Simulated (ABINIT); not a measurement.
## SnS2 (P6_3mc): a self-consistent loop beyond G0W0, cycle by cycle

Aim: iterate the self-energy on SnS2 (P6_3mc) and follow the gap from cycle to cycle.

Calculated with ABINIT 10.8.3; LDA and many-body steps on it, plane waves.

## (1) The starting structure

The structure is hexagonal, space group P6_3mc (No. 186). Conventional cell: a = 3.676 Å, b = 3.676 Å, c = 12.339 Å, α = 90.00°, β = 90.00°, γ = 120.00°. Nearest to Sn lie 6 S at 2.58 Å. S has 3 Sn at 2.58 Å nearest. Nearest to S lie 3 Sn at 2.58 Å. Farther neighbours and most contacts between anions are not listed.

As a file:

```cif
data_structure
_symmetry_space_group_name_H-M 'P6_3mc'
_symmetry_Int_Tables_number 186
_cell_length_a 3.6758
_cell_length_b 3.6758
_cell_length_c 12.3389
_cell_angle_alpha 90.000
_cell_angle_beta 90.000
_cell_angle_gamma 120.000
_cell_volume 144.39
loop_
_atom_site_label
_atom_site_type_symbol
_atom_site_symmetry_multiplicity
_atom_site_Wyckoff_symbol
_atom_site_fract_x
_atom_site_fract_y
_atom_site_fract_z
_atom_site_occupancy
Sn1 Sn 2 b 0.33333 0.66667 0.62500 1
S1 S 2 b 0.66667 0.33333 0.74340 1
S2 S 2 a 0.00000 0.00000 0.00659 1
```

The cell and positions are those that the Materials Project relaxed with its own functionals (PBE, PBE+U or r2SCAN), kept fixed. This is not the form that SnS2 usually takes at ambient conditions.

## (2) Empty states on the mesh, 3×3×1 mesh, 254 bands

This step: ABINIT 10.8.3; DFT, LDA, plane waves, norm-conserving pseudopotentials.

The sums over transitions need many empty states on a uniform mesh; this step solves for them.

File run.abi:

```
acell 3*1.0 Angstrom
rprim 
  3.675846880480 -0.000000000020 0.000000000000
  -1.837923440222 3.183376778928 0.000000000000
  0.000000000000 0.000000000000 12.338948620000
ntypat 2
znucl 50 16
natom 6
typat 1 1 2 2 2 2
xred 
  0.333333333333 0.666666666667 0.625000000000
  0.666666666667 0.333333333333 0.125000000000
  0.666666666667 0.333333333333 0.743404120000
  0.333333333333 0.666666666667 0.243404120000
  0.000000000000 0.000000000000 0.006587810000
  0.000000000000 0.000000000000 0.506587810000
pp_dirpath "pseudos"
pseudos "Sn.upf, S.upf"
ecut 38
ngkpt 3 3 1
nshiftk 1
shiftk 0 0 0
kptopt 1
chksymbreak 0
iscf -2
irdden 1
istwfk *1
nband 254
nbdbuf 22
tolwfr 1e-09
nstep 60
prtvol 0
indata_prefix "in"
outdata_prefix "out"
tmpdata_prefix "tmp"
```

Started as:

```sh
$ OMP_NUM_THREADS=1 mpirun -n 3 abinit run.abi > log
```

Numbers of over 12 decimals in the logs are rounded to 6 here.

The program printed:

```text
.Version 10.8.3 of ABINIT. v10.8.2 released Aug 2026.

 Symmetries : space group P6_3 m c (#186); Bravais hP (primitive hexag.)
[... echo of the input left out ...]
== DATASET  1 ==================================================================
-   mpi_nproc: 3, omp_nthreads: 1 (-1 if OMP is not activated)

--- !DatasetInfo
iteration_state: {dtset: 1, }
dimensions: {natom: 6, nkpt: 3, mband: 254, nsppol: 1, nspinor: 1, nspden: 1, mpw: 11033, }
cutoff_energies: {ecut:  38.0, pawecutdg:  -1.0, }
[...]
2.45430    2.46559    2.46778    2.46778    2.49615    2.49615    2.50085    2.50085
   2.50314    2.52451    2.52451    2.57108    2.57108    2.57487    2.57487    2.59900
   2.59901    2.62561    2.62994    2.63128    2.64266    2.65125
 prteigrs : prtvol=0 or 1, do not print more k-points.

== END DATASET(S) ==============================================================
================================================================================

 -outvars: echo values of variables after computation  --------
            nband         254
             nkpt           3
          spgroup         186
 [... the other variables as echoed above ...]

 Calculation completed.
```

It took 2.5 min on 3 MPI ranks of Arm Neoverse V1, shared host; peak memory 0.42 GiB.

Numbers from this step:

```
gap                                                           : 1.805 eV
k of the valence top                                          : 0, 0, 0
k of the conduction bottom                                    : 0.3333, 0, 0
least direct gap                                              : 1.810 eV
k points computed                                             : 3
lowest point of the top converged band, above the valence top : 62.5944 eV
```

On this mesh the gap is 1.805 eV.

The density comes from a self-consistent run that is not shown.

## (3) Screening, 3×3×1 mesh, 232 bands, screening to 106.1 eV

The RPA dielectric matrix is built and inverted for each q.

This step: RPA screening on LDA, plane waves, norm-conserving pseudopotentials.

run.abi, as its differences from that of step 2:

```diff
@@ -24,10 +24,11 @@
 chksymbreak 0
-iscf -2
-irdden 1
 istwfk *1
-nband 254
-nbdbuf 22
-tolwfr 1e-09
-nstep 60
-prtvol 0
+occopt 1
+irdwfk 1
+optdriver 3
+nband 232
+ecuteps 3.9
+inclvkb 2
+awtr 1
+symchi 1
 indata_prefix "in"
```

Started as:

```sh
$ OMP_NUM_THREADS=1 mpirun -n 4 abinit run.abi > log
```

The program printed:

```text
.Version 10.8.3 of ABINIT. v10.8.2 released Aug 2026.

 Symmetries : space group P6_3 m c (#186); Bravais hP (primitive hexag.)
[... echo of the input left out ...]
== DATASET  1 ==================================================================
-   mpi_nproc: 4, omp_nthreads: 1 (-1 if OMP is not activated)

--- !DatasetInfo
iteration_state: {dtset: 1, }
dimensions: {natom: 6, nkpt: 3, mband: 232, nsppol: 1, nspinor: 1, nspden: 1, mpw: 11033, }
cutoff_energies: {ecut:  38.0, pawecutdg:  -1.0, }
electrons: {nelect:   6.80000000E+01, charge:   0.00000000E+00, occopt:   1.00000000E+00, tsmear:   1.00000000E-02, }

 SCREENING: Calculation of the susceptibility and dielectric matrices

 Based on a program developped by R.W. Godby, V. Olevano, G. Onida, and L. Reining.
 Incorporated in ABINIT by V. Olevano, G.-M. Rignanese, and M. Torrent.
.Using double precision arithmetic ; gwpc =  8

[... cell and pseudopotentials left out ...]
--------------------------------------------------------------------------------

 ==== K-mesh for the wavefunctions ====
 Number of points in the irreducible wedge :     3
[... list of points left out ...]
 Together with 12 symmetry operations and time-reversal symmetry
 yields     9 points in the full Brillouin Zone.

 ==== Q-mesh for the screening function ====
 Number of points in the irreducible wedge :     3
[... list of points left out ...]
 Together with 12 symmetry operations and time-reversal symmetry
 yields     9 points in the full Brillouin Zone.

 setmesh: FFT mesh size selected  =    24x   24x   90
          total number of points  =        51840

 vcoul_init : cutoff-mode = AUXILIARY_FUNCTION
 q-points for optical limit:   1
     1)      0.000010    0.000020    0.000030

- screening: taking advantage of time-reversal symmetry
- Maximum band index for partially occupied states nbvw = 34
- Remaining bands to be divided among processors   nbcw = 198
- Number of bands treated by each node ~49

 Number of electrons calculated from density =   68.0000; Expected =   68.0000
 average of density, n =  0.069789
 r_s =    1.5067
 omega_plasma =   25.4830 [eV]

 calculating chi0 at frequencies [eV] :
  1    0.000000E+00    0.000000E+00
  2    0.000000E+00    2.548296E+01

--------------------------------------------------------------------------------
  q-point number  1        q = ( 0.000000, 0.000000, 0.000000) [r.l.u.]
--------------------------------------------------------------------------------
[... chi0 elements left out ...]
 For q-point:  0.000010 0.000020 0.000030
  dielectric constant =  13.2764
  dielectric constant without local fields =  14.9259

  Average fulfillment of the sum rule on Im[epsilon] for q-point    1 :     66.51  [%]
[... wings left out ...]
  q-point number  2        q = ( 0.333333, 0.000000, 0.000000) [r.l.u.]
--------------------------------------------------------------------------------
[... chi0 elements left out ...]
  Average fulfillment of the sum rule on Im[epsilon] for q-point    2 :     64.91  [%]

 [... 1 further q-points ...]
```

Run time: 78 s. Hardware: 4 MPI ranks; peak memory 1.5 GiB.

This step gave:

- ε∞ with local fields, on this mesh, along the program's q direction: 13.28
- the same without local fields: 14.93
- plasma frequency: 25.48 eV
- plane waves in the screening matrix: 339

Local fields lower ε∞ by 11 %. On a Γ-centred mesh this coarse the value itself is usually too large, while a short band sum pulls it down.

## (4) G0W0

The self-energy is evaluated for the states that the input lists, and the levels follow from it, in one-shot runs by the linearised quasiparticle equation.

This step: G0W0 on LDA, plane waves, norm-conserving pseudopotentials.

run.abi, as its differences from that of step 3:

```diff
@@ -27,8 +27,17 @@
 irdwfk 1
-optdriver 3
+optdriver 4
 nband 232
+gwcalctyp 0
+ecutsigx 38
+symsigma 1
+nkptgw 2
+kptgw 
+  0.0000000000 0.0000000000 0.0000000000
+  0.3333333333 0.0000000000 0.0000000000
+bdgw 
+  32 36
+  33 36
 ecuteps 3.9
-inclvkb 2
-awtr 1
-symchi 1
+irdscr 1
+ppmodel 1
 indata_prefix "in"
```

The program printed:

```text
.Version 10.8.3 of ABINIT. v10.8.2 released Aug 2026.

 Symmetries : space group P6_3 m c (#186); Bravais hP (primitive hexag.)
[... echo of the input left out ...]
== DATASET  1 ==================================================================
-   mpi_nproc: 4, omp_nthreads: 1 (-1 if OMP is not activated)

--- !DatasetInfo
iteration_state: {dtset: 1, }
dimensions: {natom: 6, nkpt: 3, mband: 232, nsppol: 1, nspinor: 1, nspden: 1, mpw: 11033, }
cutoff_energies: {ecut:  38.0, pawecutdg:  -1.0, }
electrons: {nelect:   6.80000000E+01, charge:   0.00000000E+00, occopt:   1.00000000E+00, tsmear:   1.00000000E-02, }

 SIGMA: Calculation of the GW corrections

 Based on a program developped by R.W. Godby, V. Olevano, G. Onida, and L. Reining.
 Incorporated in ABINIT by V. Olevano, G.-M. Rignanese, and M. Torrent.
.Using double precision arithmetic ; gwpc =  8

[... cell and pseudopotentials left out ...]
--------------------------------------------------------------------------------

 ==== K-mesh for the wavefunctions ====
 Number of points in the irreducible wedge :     3
[... list of points left out ...]
 Together with 12 symmetry operations and time-reversal symmetry
 yields     9 points in the full Brillouin Zone.

 ==== Q-mesh for screening function ====
 Number of points in the irreducible wedge :     3
[... list of points left out ...]
 Together with 12 symmetry operations and time-reversal symmetry
 yields     9 points in the full Brillouin Zone.

 vcoul_init : cutoff-mode = AUXILIARY_FUNCTION
 q-points for optical limit:   1
     1)      0.000010    0.000020    0.000030
 setmesh: FFT mesh size selected  =    45x   45x  144
          total number of points  =       291600

 Number of electrons calculated from density =   68.0000; Expected =   68.0000
 average of density, n =  0.069789
 r_s =    1.5067
 omega_plasma =   25.4830 [eV]

 === KS Band Gaps ===
  >>>> For spin  1
   Minimum direct gap =   1.8102 [eV], located at k-point      :   0.0000  0.0000  0.0000
   Fundamental gap    =   1.8049 [eV], Top of valence bands at :   0.0000  0.0000  0.0000
                                       Bottom of conduction at :   0.3333  0.0000  0.0000
 SIGMA fundamental parameters:
 PLASMON POLE MODEL  1
 number of plane-waves for SigmaX                11033
 number of plane-waves for SigmaC and W            339
 number of plane-waves for wavefunctions         11033
 number of bands                                   232
 number of independent spin polarizations            1
 number of spinorial components                      1
 number of k-points in IBZ                           3
 number of q-points in IBZ                           3
 number of symmetry operations                      12
 number of k-points in BZ                            9
 number of q-points in BZ                            9
 number of frequencies for dSigma/dE                 9
 frequency step for dSigma/dE [eV]                0.25
 number of omega for Sigma on real axis              0
 max omega for Sigma on real axis  [eV]           0.00
 zcut for avoiding poles [eV]                     0.10

 EPSILON^-1 parameters (SCR file):
 dimension of the eps^-1 matrix on file            339
 dimension of the eps^-1 matrix used               339
 number of plane-waves for wavefunctions         11033
 number of bands                                   232
 number of q-points in IBZ                           3
 number of frequencies                               2
 number of real frequencies                          1
 number of imag frequencies                          1

 matrix elements of self-energy operator (all in [eV])

 Perturbative Calculation

--- !SelfEnergy_ee
iteration_state: {dtset: 1, }
kpoint     : [   0.000,    0.000,    0.000, ]
spin       : 1
KS_gap     :    1.810
QP_gap     :    2.987
Delta_QP_KS:    1.177
data: !SigmaeeData |
     Band     E0 <VxcDFT>   SigX SigC(E0)      Z dSigC/dE  Sig(E)    E-E0       E
       32   3.595 -13.600 -16.549   2.312   0.765  -0.308 -14.087  -0.487   3.108
       33   3.595 -13.600 -16.549   2.312   0.765  -0.308 -14.087  -0.487   3.108
       34   3.685 -13.199 -16.308   2.415   0.763  -0.311 -13.728  -0.529   3.156
       35   5.495 -13.035  -8.767  -3.450   0.792  -0.262 -12.387   0.648   6.143
       36   6.514 -13.904  -9.458  -3.563   0.785  -0.273 -13.211   0.693   7.207

--- !SelfEnergy_ee
iteration_state: {dtset: 1, }
kpoint     : [   0.333,    0.000,    0.000, ]
spin       : 1
KS_gap     :    1.881
QP_gap     :    2.987
Delta_QP_KS:    1.107
data: !SigmaeeData |
     Band     E0 <VxcDFT>   SigX SigC(E0)      Z dSigC/dE  Sig(E)    E-E0       E
       33   3.561 -13.125 -16.203   2.381   0.765  -0.308 -13.658  -0.533   3.028
       34   3.609 -13.476 -16.410   2.283   0.764  -0.308 -13.973  -0.497   3.112
       35   5.490 -12.803  -8.747  -3.283   0.790  -0.266 -12.193   0.610   6.099
       36   5.762 -12.931  -8.756  -3.385   0.789  -0.268 -12.308   0.623   6.385

== END DATASET(S) ==============================================================
================================================================================

 -outvars: echo values of variables after computation  --------
           etotal      0.0000000000E+00
            nband         232
             nkpt           3
          spgroup         186
 [... the other variables as echoed above ...]

 Calculation completed.
```

It took 20 s on 4 MPI ranks; peak memory 1.4 GiB; 81 s of CPU time.

Numbers from this step:

* G0W0 gap on the points computed: 2.943 eV
* starting gap on the mesh: 1.805 eV
* k of the valence top: 0, 0, 0
* k of the conduction bottom: 0.3333, 0, 0
* Z at the valence top: 0.763
* Z at the conduction bottom: 0.79
* least direct G0W0 gap on the computed points: 2.987 eV

The gap on the mesh goes from 1.80 eV to 2.94 eV, a correction of +1.14 eV.

## (5) evGW0, cycle 1

This step: evGW0 on LDA, plane waves, norm-conserving pseudopotentials.

run.abi, as its differences from that of step 4:

```diff
@@ -29,6 +29,6 @@
 nband 232
-gwcalctyp 0
+gwcalctyp 10
 ecutsigx 38
 symsigma 1
-nkptgw 2
+nkptgw 3
 kptgw 
@@ -36,5 +36,7 @@
   0.3333333333 0.0000000000 0.0000000000
+  0.3333333333 0.3333333333 0.0000000000
 bdgw 
-  32 36
-  33 36
+  23 40
+  23 40
+  23 40
 ecuteps 3.9
```

The program printed:

```text
.Version 10.8.3 of ABINIT. v10.8.2 released Aug 2026.

 Symmetries : space group P6_3 m c (#186); Bravais hP (primitive hexag.)
[... echo of the input left out ...]
== DATASET  1 ==================================================================
-   mpi_nproc: 4, omp_nthreads: 1 (-1 if OMP is not activated)

--- !DatasetInfo
iteration_state: {dtset: 1, }
dimensions: {natom: 6, nkpt: 3, mband: 232, nsppol: 1, nspinor: 1, nspden: 1, mpw: 11033, }
cutoff_energies: {ecut:  38.0, pawecutdg:  -1.0, }
electrons: {nelect:   6.80000000E+01, charge:   0.00000000E+00, occopt:   1.00000000E+00, tsmear:   1.00000000E-02, }

 SIGMA: Calculation of the GW corrections

 Based on a program developped by R.W. Godby, V. Olevano, G. Onida, and L. Reining.
 Incorporated in ABINIT by V. Olevano, G.-M. Rignanese, and M. Torrent.
.Using double precision arithmetic ; gwpc =  8

[... cell and pseudopotentials left out ...]
--------------------------------------------------------------------------------

 ==== K-mesh for the wavefunctions ====
 Number of points in the irreducible wedge :     3
[... list of points left out ...]
 Together with 12 symmetry operations and time-reversal symmetry
 yields     9 points in the full Brillouin Zone.

 ==== Q-mesh for screening function ====
 Number of points in the irreducible wedge :     3
[... list of points left out ...]
 Together with 12 symmetry operations and time-reversal symmetry
 yields     9 points in the full Brillouin Zone.

 vcoul_init : cutoff-mode = AUXILIARY_FUNCTION
 q-points for optical limit:   1
     1)      0.000010    0.000020    0.000030
 setmesh: FFT mesh size selected  =    45x   45x  144
          total number of points  =       291600

 Number of electrons calculated from density =   68.0000; Expected =   68.0000
[...]
--- !SelfEnergy_ee
iteration_state: {dtset: 1, }
kpoint     : [   0.333,    0.000,    0.000, ]
spin       : 1
KS_gap     :    1.881
QP_gap     :    2.987
Delta_QP_KS:    1.107
data: !SigmaeeData |
     Band     E_DFT   <VxcDFT>   E(N-1)  <Hhartree>   SigX  SigC[E(N-1)]    Z     dSigC/dE  Sig[E(N)]  DeltaE  E(N)_pert E(N)_diago
[...]
--- !SelfEnergy_ee
iteration_state: {dtset: 1, }
kpoint     : [   0.333,    0.333,    0.000, ]
spin       : 1
KS_gap     :    2.918
QP_gap     :    4.054
Delta_QP_KS:    1.136
data: !SigmaeeData |
     Band     E_DFT   <VxcDFT>   E(N-1)  <Hhartree>   SigX  SigC[E(N-1)]    Z     dSigC/dE  Sig[E(N)]  DeltaE  E(N)_pert E(N)_diago
[...]
39     9.621   -11.216     9.621    20.837    -6.205    -4.315     0.796    -0.256   -10.662     0.554    10.175    10.317
       40    10.563   -12.756    10.563    23.319    -7.290    -4.602     0.767    -0.304   -12.093     0.662    11.225    11.427

 New Fermi energy :        1.700168E-01 Ha ,    4.626393E+00 eV

 === QP Band Gaps ===
  >>>> For spin  1
   Minimum direct gap =   3.3031 [eV], located at k-point      :   0.3333  0.0000  0.0000
   Fundamental gap    =   3.2709 [eV], Top of valence bands at :   0.0000  0.0000  0.0000
                                       Bottom of conduction at :   0.3333  0.0000  0.0000

 writing QP data on file : out_QPS

 Convergence of QP corrections
 >>>>> For spin  1 <<<<<
.  kptgw no:  1; Maximum DeltaE = (   0.000   0.000) for band index: 18
.  kptgw no:  2; Maximum DeltaE = (   0.693   0.000) for band index: 18
.  kptgw no:  3; Maximum DeltaE = (   0.623  -0.000) for band index: 18

== END DATASET(S) ==============================================================
================================================================================

 -outvars: echo values of variables after computation  --------
           etotal      0.0000000000E+00
            nband         232
             nkpt           3
          spgroup         186
 [... the other variables as echoed above ...]

 Calculation completed.
```

The job ended after 96 s (4 MPI ranks; peak memory 2.3 GiB; 6.4 min of CPU time).

Numbers from this step:

| Item | Value |
| --- | --- |
| quasiparticle gap on the points computed | 3.271 eV |
| gap of the density functional on the mesh | 1.805 eV |
| k of the valence top | 0, 0, 0 |
| k of the conduction bottom | 0.3333, 0, 0 |
| Z at the valence top | 0.763 |
| Z at the conduction bottom | 0.79 |
| least direct quasiparticle gap on the computed points | 3.303 eV |

Against G0W0 in ABINIT (3×3×1 mesh, 232 bands, screening to 106.1 eV, Godby-Needs plasmon pole), the gap moves by +0.328 eV. This first cycle still uses the starting levels; it takes the full correction, at all points of the mesh, and its linearised value is 2.943 eV.

## (6) evGW0, cycle 2

The corrected levels of the last cycle go back in.

run.abi, as its differences from that of step 5:

```diff
@@ -44,2 +44,3 @@
 ppmodel 1
+irdqps 1
 indata_prefix "in"
```

The program printed:

```text
.Version 10.8.3 of ABINIT. v10.8.2 released Aug 2026.

 Symmetries : space group P6_3 m c (#186); Bravais hP (primitive hexag.)
[... echo of the input left out ...]
== DATASET  1 ==================================================================
-   mpi_nproc: 4, omp_nthreads: 1 (-1 if OMP is not activated)

--- !DatasetInfo
iteration_state: {dtset: 1, }
dimensions: {natom: 6, nkpt: 3, mband: 232, nsppol: 1, nspinor: 1, nspden: 1, mpw: 11033, }
cutoff_energies: {ecut:  38.0, pawecutdg:  -1.0, }
[...]
Convergence of QP corrections
 >>>>> For spin  1 <<<<<
.  kptgw no:  1; Maximum DeltaE = (   0.000   0.000) for band index: 17
.  kptgw no:  2; Maximum DeltaE = (  -0.116   0.000) for band index: 18
.  kptgw no:  3; Maximum DeltaE = (  -0.104   0.000) for band index: 18

== END DATASET(S) ==============================================================
================================================================================

 -outvars: echo values of variables after computation  --------
           etotal      0.0000000000E+00
            nband         232
             nkpt           3
          spgroup         186
 [... the other variables as echoed above ...]

 Calculation completed.
```

Wall time 96 s (4 MPI ranks); peak memory 2.3 GiB; 6.4 min of CPU time.

This step gave:

```yaml
quasiparticle_gap_on_the_points_computed: 3.067 eV
gap_of_the_density_functional_on_the_mesh: 1.805 eV
k_of_the_valence_top: 0, 0, 0
k_of_the_conduction_bottom: 0.3333, 0, 0
least_direct_quasiparticle_gap_on_the_computed_points: 3.098 eV
```

Against the cycle before, the gap moves by −0.204 eV.

(Part 1 of 3 ends here.)

[Paths, hosts, dates, memory and timing lines, banners, echoed tables and standing remarks are left out of the program output.]

[Logs are printed without paths, hosts, clocks, repeated set-up lines and the standing remarks that a program may print on its own settings, such as how far it seeks lower states.]

[Runs of the session that timed out or met a known fault of the program may be left out.]

[Hosts, paths, dates, database ids (printed as entryN), source tags and the programs' standing remarks are cut or masked in the printed files.]

[G0W0 gaps are taken among the corrected bands and points alone; a level outside them can change the order at an edge.]

[Where the unnamed code stands beside ABINIT at settings called matched, ABINIT's density can come from a denser mesh and the files from another edition; pairs whose starting gaps differed by over 0.03 eV were left out, so agreement reads better than it is.]
